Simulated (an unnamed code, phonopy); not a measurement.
## How NaI (Fm-3m) expands on warming

Symmetry: Fm-3m, No. 225, cubic system. Conventional cell: a = 6.260 Å, b = 6.260 Å, c = 6.260 Å, α = 90.00°, β = 90.00°, γ = 90.00°. Nearest to Na lie 6 I at 3.13 Å. I has 6 Na at 3.13 Å nearest. Farther neighbours and most contacts between anions are not listed.

```
method                                           : DFT LDA, scalar-relativistic, plane waves, PAW
program                                          : the unnamed code and phonopy 4.10.0
settings of one run                              : cutoff 487.2 eV, 4×4×4 k-mesh, fixed occupations, highest temperature 500 K, menu sort converge, 4×4×4 q-mesh
cost                                             : 9 runs, 15 min in all on 4 threads of Intel Xeon Platinum 8488C (Sapphire Rapids), shared host (the runs of this entry)
notes                                            : The program’s warnings: thermal expansion settings.
settings of these figures                        : LDA, 487.2 eV, k 4×4×4, q 4×4×4
volume expansion coefficient at 298 K            : 141.0 1e-6/K
C_P at 298 K                                     : 26.38 J/mol-atom/K
entropy at 298 K                                 : 49.31 J/mol-atom/K
isothermal bulk modulus at 298 K                 : 16.59 GPa
Grüneisen parameter at 298 K                     : 1.841
volume at 298 K                                  : 32.00 Å³/atom
principal linear expansion coefficients at 298 K : 46.99, 46.99, 46.99 1e-6/K
```

Near room temperature NaI expands by 141 × 10⁻⁶/K in volume by LDA, with C_P = 26.4 J/(mol K) per mole of atoms and B_T = 16.6 GPa. C_P at room temperature is 106 % of the classical 3R an atom; C_V is 98 %, and the rest is expansion work.

[Logs are printed without paths, hosts, clocks, repeated set-up lines and the standing remarks that a program may print on its own settings, such as how far it seeks lower states.]

[Hosts, paths, dates, database ids (printed as entryN), source tags and the programs' standing remarks are cut or masked in the printed files.]

[A step with changed settings may run another functional than the one named; its input shows which.]
